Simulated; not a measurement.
**PbSe (Clausthalite): optical spectrum from first principles**

What colour and refractive index does PbSe (Clausthalite) have at this level of theory?

Program: an electronic-structure code. Level of theory: DFT, PBE, plane-wave PAW, default files, scalar-relativistic, independent-particle optical response without local fields. Results are calculated unless marked as measured.

Experimental background.

“Multiple valence bands convergence and strong phonon scattering lead to high thermoelectric performance in p-type PbSe” (2022, pmc:9296461) reports for PbSe, cubic rock salt, by infrared diffuse reflectance (undoped, melt-grown polycrystalline PbSe, 300 K): band gap (optical gap from Kubelka-Munk analysis) about 0.24 eV [optical gap from Kubelka-Munk diffuse reflectance of a polycrystalline sample …].

Report form: the programs' logs are mostly left out.

## 1. Set-up

Symmetry: Fm-3m, No. 225, cubic system. The conventional cell has a = 6.121 Å, b = 6.121 Å, c = 6.121 Å, α = 90.00°, β = 90.00°, γ = 90.00°. Nearest to Pb lie 6 Se at 3.06 Å. Nearest to Se lie 6 Pb at 3.06 Å. Farther neighbours and most contacts between anions are not listed.

As a file:

```cif
data_structure
_symmetry_space_group_name_H-M 'P 1'
_symmetry_Int_Tables_number 1
_cell_length_a 4.3284
_cell_length_b 4.3284
_cell_length_c 4.3284
_cell_angle_alpha 60.000
_cell_angle_beta 60.000
_cell_angle_gamma 60.000
_cell_volume 57.34
loop_
_atom_site_label
_atom_site_type_symbol
_atom_site_fract_x
_atom_site_fract_y
_atom_site_fract_z
_atom_site_occupancy
Pb1 Pb 0.00000 0.00000 0.00000 1
Se2 Se 0.50000 0.50000 0.50000 1
```

## 2. Ground state and bands

The self-consistent density comes first; it also tells whether there is a gap, which decides the occupations and the need for a Drude term.

This step: DFT, PBE, plane-wave PAW, default files, scalar-relativistic, ground state.

Contents of input.yaml:

```yaml
crystal:
  lattice:
    - [0.0, 3.06065, 3.06065]
    - [3.06065, 0.0, 3.06065]
    - [3.06065, 3.06065, 0.0]
  atoms:
    - { symbol: Pb, position: [0.0, 0.0, 0.0] }
    - { symbol: Se, position: [0.5, 0.5, 0.5] }
kpoints:
  mp_grid: { grid: [6, 6, 6] }
  band_path:
    path:
      - [[0.0, 0.0, 0.0], [0.5, 0.0, 0.5], [0.5, 0.25, 0.75], [0.375, 0.375, 0.75], [0.0, 0.0, 0.0], [0.5, 0.5, 0.5], [0.625, 0.25, 0.625], [0.5, 0.25, 0.75], [0.5, 0.5, 0.5], [0.375, 0.375, 0.75]]
      - [[0.625, 0.25, 0.625], [0.5, 0.0, 0.5]]
    npoints: 6
scf:
  occupations: { method: fermi_dirac, width: 0.05 }
  n_extra_bands: 6
hamiltonian:
  xc: pbe
  pseudopotentials: { kind: paw }
output:
  forces: true
  stress: true
  populations: true
  write_bands: true
  write_density: true
  write_potential: true
  elf: true
  volumetric_format: npy
```

Launch:

```console
> dft run input.yaml --threads 4 --pin off --max-ram 8192MiB --backend cpu --events-out ev --progress --plain --runs-dir out
```

Elapsed: 6.2 s, on 4 threads of Intel Xeon Platinum 8259CL at 2.50GHz (Skylake/Cascade Lake), shared host; peak memory 0.57 GiB; 8.2 s of CPU time.

This step gave:

* free energy: -17376.6062 eV
* Fermi energy: 9.175 eV
* gap by band count: 0.2878 eV
* electrons: 30
* symmetry operations: 48
* pressure: 2.367 GPa
* volume: 57.34 Å³
* gap on the path: 0.2878 eV
* least direct gap on the path: 0.2878 eV

There is a gap, 0.29 eV on the path, so no carriers' term is needed. The cell is left with a pressure of 2.4 GPa, as it stands unrelaxed at this level.

The electronic bands at the labelled points (eV, zero at the Fermi level; v1 is the highest filled band, c1 the lowest empty one):

```tsv
point	v4	v3	v2	v1	c1	c2	c3	c4
Γ	-6.44	-2.03	-2.03	-2.03	4.57	4.57	4.57	6.38
halfway	-7.51	-2.75	-2.75	-1.78	2.25	4.40	4.61	4.61
X	-7.52	-5.13	-3.38	-3.38	3.55	5.46	5.46	5.90
halfway	-7.87	-4.93	-3.71	-2.39	3.68	3.97	5.57	5.99
W	-8.15	-4.38	-4.38	-0.94	1.74	4.80	4.80	7.58
halfway	-8.16	-4.64	-3.77	-1.55	2.37	4.31	5.16	6.43
K	-8.18	-4.73	-2.88	-2.54	3.24	3.87	5.29	5.68
halfway	-7.94	-3.04	-1.53	-0.58	1.11	2.03	4.05	7.01
Γ	-6.44	-2.03	-2.03	-2.03	4.57	4.57	4.57	6.38
halfway	-7.71	-1.87	-1.87	-1.20	2.02	2.77	2.77	6.38
L	-8.94	-1.62	-1.62	-0.14	0.14	1.55	1.55	8.40
halfway	-8.69	-3.33	-2.18	-1.51	1.67	2.46	3.75	7.31
U	-8.18	-4.73	-2.88	-2.54	3.24	3.87	5.29	5.68
halfway	-8.16	-4.64	-3.77	-1.55	2.37	4.31	5.16	6.43
W	-8.15	-4.38	-4.38	-0.94	1.74	4.80	4.80	7.58
halfway	-8.61	-3.40	-3.02	-0.97	1.25	3.28	3.96	7.47
L	-8.94	-1.62	-1.62	-0.14	0.14	1.55	1.55	8.40
halfway	-8.69	-3.33	-2.18	-1.51	1.67	2.46	3.75	7.31
K	-8.18	-4.73	-2.88	-2.54	3.24	3.87	5.29	5.68
jump to U	-8.18	-4.73	-2.88	-2.54	3.24	3.87	5.29	5.68
halfway	-7.74	-5.03	-3.25	-3.14	3.70	4.95	5.18	5.73
X	-7.52	-5.13	-3.38	-3.38	3.55	5.46	5.46	5.90
```

Electrostatic potential energy in the ac plane of the conventional cell at fractional y = 0.000, with atoms of Pb and Se within 0.2 Å of it. With pseudopotentials it is smooth inside the atoms' cores, unlike the true potential.

Ten even steps from '0' (-32 eV) to '9' (12 eV), each cell a mean:
```
20279856765798501
00589975556899720
46899997678999875
89999999999999998
99999999889999999
78999986457999987
55799850003799865
75589720210589756
76589710320489657
65699830000699756
56899973125899975
89999998778999998
99999999999999999
78999999889999987
13799986557999852
00389965655899600
30179856775798402
```

ELF in the ac plane of the conventional cell at fractional y = 0.000, with atoms of Pb and Se within 0.2 Å of it. It is the smooth field of the valence electrons, not physical close to the nuclei.

Ten even steps from '0' (0.01) to '9' (0.78), each cell a mean:
```
02534897459953430
34433799899842453
44322589998631244
32210245665310123
65420122332101345
99841234444213689
99973344345425899
47983342014436995
27983341003436984
69973353124425997
99962245444324899
88631123333212578
43210123333100234
33211367887421233
44422699999842345
13433899779952442
01434896249963430
```

## 3. Spectrum

With the density converged, the vertical transitions are summed over the zone.

This step: DFT, PBE, plane-wave PAW, default files, scalar-relativistic, independent-particle optical response without local fields.

input.yaml, the sections that differ from step 2:

```yaml
kpoints:
  mp_grid: { grid: [6, 6, 6] }
scf:
  occupations: { method: gaussian, width: 0.02 }
output:
  optics:
    e_range: [0, 20]
    de: 0.05
    sigma: 0.1
    nscf_kmesh: { grid: [8, 8, 8] }
    bands: { spectra_wanted_up_to: 20 }
# crystal, hamiltonian: as in step 2
```

Wall time 13 s (4 threads); peak memory 0.92 GiB; 49 s of CPU time.

Read-outs, printed or worked out from the files:

| Quantity | Value |
| --- | --- |
| electronic dielectric constant ε∞, mean over x, y and z (by symmetry where fewer were run) | 22.89 |
| absorption onset, first axis (α over 10⁴ cm⁻¹, or the direct gap if that lies higher) | 0.5395 eV |
| main peak of Im epsilon, first axis | 2.546 eV |
| centre of weight of the strongest loss peak in the window | 14.91 eV |
| photocurrent from vertical transitions in a film 500 nm thick on a perfect mirror (two passes), AM1.5G, no front reflection, all carriers collected | 64.38 mA/cm² |
| least direct gap on the mesh | 0.2874 eV |
| bands summed | 45 |
| spectra valid up to | 29.50 eV |
| program's estimate of the k-sum error in Im epsilon | 0.1 % |
| electrons in the f-sum | 19.56 |

Im ε, any direction against photon energy; read off at these points:

photon energy (eV), Im ε, any direction and a bar:
```
      0.0        0.0 
      0.5        1.7 #
      1.0        4.4 ##
      1.5       10.8 ######
      2.0       24.8 ##############
      2.5       52.3 ##############################
      3.0       24.0 ##############
      3.5       14.7 ########
      4.0        8.1 #####
      4.5        5.0 ###
      5.0        3.4 ##
      5.5        2.8 ##
      6.0        2.5 #
      6.5        2.7 ##
      7.0        4.2 ##
      7.5        2.9 ##
      8.0        4.8 ###
      8.5        2.9 ##
      9.0        2.1 #
      9.5        2.2 #
     10.0        2.1 #
     10.5        1.8 #
     11.0        1.6 #
     11.5        1.3 #
     12.0        1.1 #
     12.5        0.9 #
     13.0        0.8 
     13.5        0.6 
     14.0        0.4 
     14.5        0.4 
     15.0        0.3 
     15.5        0.3 
     16.0        0.3 
     16.5        0.3 
     17.0        0.3 
     17.5        0.3 
     18.0        0.5 
     18.5        0.6 
     19.0        0.6 
     19.5        0.5 
     20.0        0.5
```

Re ε, any direction against photon energy:

photon energy (eV), Re ε, any direction and a bar from the least value:
```
      0.0       22.9 #######################
      0.5       24.2 ########################
      1.0       26.6 #########################
      1.5       30.5 ############################
      2.0       34.3 ##############################
      2.5       12.1 #################
      3.0      -15.1 
      3.5      -10.9 ###
      4.0       -9.1 ####
      4.5       -6.4 #####
      5.0       -4.3 #######
      5.5       -2.4 ########
      6.0       -1.5 ########
      6.5       -0.3 #########
      7.0       -0.8 #########
      7.5        0.4 #########
      8.0       -1.0 #########
      8.5       -1.5 ########
      9.0       -0.9 #########
      9.5       -1.1 #########
     10.0       -1.1 ########
     10.5       -1.0 #########
     11.0       -0.8 #########
     11.5       -0.8 #########
     12.0       -0.7 #########
     12.5       -0.6 #########
     13.0       -0.5 #########
     13.5       -0.5 #########
     14.0       -0.2 #########
     14.5       -0.1 #########
     15.0        0.1 #########
     15.5        0.2 #########
     16.0        0.3 #########
     16.5        0.4 #########
     17.0        0.5 #########
     17.5        0.7 ##########
     18.0        0.8 ##########
     18.5        0.7 ##########
     19.0        0.5 #########
     19.5        0.5 #########
     20.0        0.5 #########
```

The reflectivity at normal incidence, any direction has structure finer than the step of the table below, so its rows give means over 0.5 eV, whole bins alone (the curve runs from 0 to 20 eV). Peaks (eV: height): 2.85: 70.9, 7.10: 37.8, 8.20: 41.3, 13.55: 40.3.

The reflectivity at normal incidence, any direction by photon energy; means over each step:

```tsv
photon energy (eV)	reflectivity at normal incidence, any direction (%)
0.5	44.0
1.0	46.0
1.5	49.6
2.0	55.6
2.5	65.3
3.0	69.6
3.5	67.2
4.0	68.2
4.5	66.0
5.0	61.0
5.5	50.0
6.0	39.6
6.5	26.2
7.0	31.1
7.5	23.4
8.0	34.9
8.5	39.7
9.0	34.1
9.5	34.1
10.0	34.5
10.5	35.7
11.0	34.5
11.5	35.2
12.0	34.2
12.5	36.0
13.0	35.3
13.5	38.5
14.0	34.6
14.5	27.0
15.0	19.0
15.5	11.9
16.0	7.71
16.5	5.32
17.0	3.79
17.5	1.88
18.0	2.27
18.5	3.93
19.0	5.56
19.5	4.94
```

Refractive index n and extinction k against photon energy:

```tsv
photon energy (eV)	n	k
0.0	4.78	0
0.5	4.92	0.170
1.0	5.17	0.420
1.5	5.61	0.967
2.0	6.19	2.00
2.5	5.74	4.56
3.0	2.58	4.66
3.5	1.92	3.82
4.0	1.25	3.27
4.5	0.922	2.68
5.0	0.773	2.20
5.5	0.799	1.75
6.0	0.833	1.48
6.5	1.11	1.22
7.0	1.32	1.60
7.5	1.30	1.13
8.0	1.40	1.70
8.5	0.944	1.55
9.0	0.838	1.27
9.5	0.822	1.32
10.0	0.809	1.33
10.5	0.716	1.22
11.0	0.686	1.14
11.5	0.623	1.08
12.0	0.577	0.996
12.5	0.501	0.946
13.0	0.477	0.871
13.5	0.383	0.801
14.0	0.366	0.611
14.5	0.401	0.487
15.0	0.463	0.376
15.5	0.546	0.286
16.0	0.627	0.265
16.5	0.690	0.235
17.0	0.730	0.219
17.5	0.849	0.187
18.0	0.916	0.276
18.5	0.901	0.360
19.0	0.810	0.401
19.5	0.771	0.329
20.0	0.789	0.294
```

Values under 1 per cm are given as 1. The absorption coefficient, any direction by photon energy:

photon energy (eV), log10 absorption coefficient, any direction (1/cm) and a bar:
```
     0.00        0.0 
     1.00        4.6 #######################
     2.00        5.6 ###########################
     3.00        6.2 ##############################
     4.00        6.1 ##############################
     5.00        6.0 #############################
     6.00        6.0 #############################
     7.00        6.1 ##############################
     8.00        6.1 ##############################
     9.00        6.1 ##############################
    10.00        6.1 ##############################
    11.00        6.1 ##############################
    12.00        6.1 ##############################
    13.00        6.1 ##############################
    14.00        5.9 #############################
    15.00        5.8 ############################
    16.00        5.6 ###########################
    17.00        5.6 ###########################
    18.00        5.7 ############################
    19.00        5.9 #############################
    20.00        5.8 ############################
```

At chosen wavelengths:

```tsv
wavelength (nm)	n	k	R (%)	1/α
800	5.63	1.048	50.0	61 nm
532	6.20	3.520	61.4	12 nm
450	3.81	5.348	70.5	6.7 nm
405	2.42	4.480	69.6	7.2 nm
365	2.04	3.884	66.4	7.5 nm
248	0.77	2.204	61.3	9.0 nm
193	1.05	1.225	26.4	13 nm
```

A polished face would reflect 60 % of daylight and look faintly blue (CIE x = 0.295, y = 0.312 under D65).

The f-sum over the summed bands holds 19.6 of the cell's 30 electrons outside the frozen cores, 22 of which lie in bands more than 12 eV below the Fermi level, whose transitions come at higher energies. Up to 20 eV the strength has a mean oscillator energy of 3.4 eV, well above the main peak, so higher transitions carry much of it.

## 4. Results

```yaml
gap_on_the_path: 0.288 eV
least_direct_gap_on_the_path: 0.288 eV
electronic_dielectric_constant_eps_infinity_mean_over_x_y_and_z_by_symmetry_where_fewer_were_run_independent_particles: 22.9
absorption_onset_first_axis_alpha_over_1e4_cm_minus1_or_the_direct_gap_if_that_lies_higher: 0.539 eV
main_peak_of_im_epsilon_first_axis: 2.55 eV
centre_of_weight_of_the_strongest_loss_peak_in_the_window_first_axis: 14.9 eV
photocurrent_from_vertical_transitions_in_a_film_500_nm_thick_on_a_perfect_mirror_two_passes_am1p5g_no_front_reflection_all_carriers_collected: 64.4 mA/cm²
```

What this shows: At this level (PBE, independent particles) PbSe has ε∞ = 22.9 and n = 5.05 at 1550 nm; absorption sets in near 0.5 eV, and Im ε peaks at 2.5 eV. The gap on the path is direct, 0.29 eV. The absorption coefficient passes 10⁴ cm⁻¹ at 0.54 eV, in the infrared, so it absorbs across the visible. The strongest loss structure up to 20 eV has its centre of weight at 14.9 eV; a free-electron gas of the 19.6 electrons in the f-sum would put its plasmon at 21.7 eV. Distinct maxima of Im ε, read by a parabola through the highest points, lie at 2.55 eV (53) and 7.98 eV (4.8). The f-sum over the summed bands holds 19.6 of the cell's 30 electrons outside the frozen cores, 22 of which lie in bands more than 12 eV below the Fermi level, whose transitions come at higher energies. Up to 20 eV the strength has a mean oscillator energy of 3.4 eV, well above the main peak, so higher transitions carry much of it. A polished face would reflect 60 % of daylight and look faintly blue (CIE x = 0.295, y = 0.312 under D65). Excitons and phonon-assisted transitions are missing, and so are local fields; PBE gaps are as a rule too small, which pulls the onset down and ε∞ up, while the missing spin-orbit coupling works the other way with such heavy atoms. In the base run ε includes the program's bounded estimate of what the bands above those summed add. Spin-orbit coupling is left out although heavy atoms are present.

Comparison with the measured values:

| quantity | measured | PBE |
| --- | --- | --- |
| band gap (least gap) (eV) | 0.24 | 0.29 (+0.05 eV) |

Measured values from pmc:9296461 (2022).

**Verdict.** The band gap is off by +0.05 eV. An optical gap can lie under the band gap by the exciton's binding. Spin-orbit coupling, left out here, can change the gap with such heavy elements. Zero-point and thermal motion shift the measured gap. No cell relaxation is part of this session.

[Logs are printed without paths, hosts, clocks, repeated set-up lines and the standing remarks that a program may print on its own settings, such as how far it seeks lower states.]

[Hosts, paths, dates, database ids (printed as entryN), source tags and the programs' standing remarks are cut or masked in the printed files.]
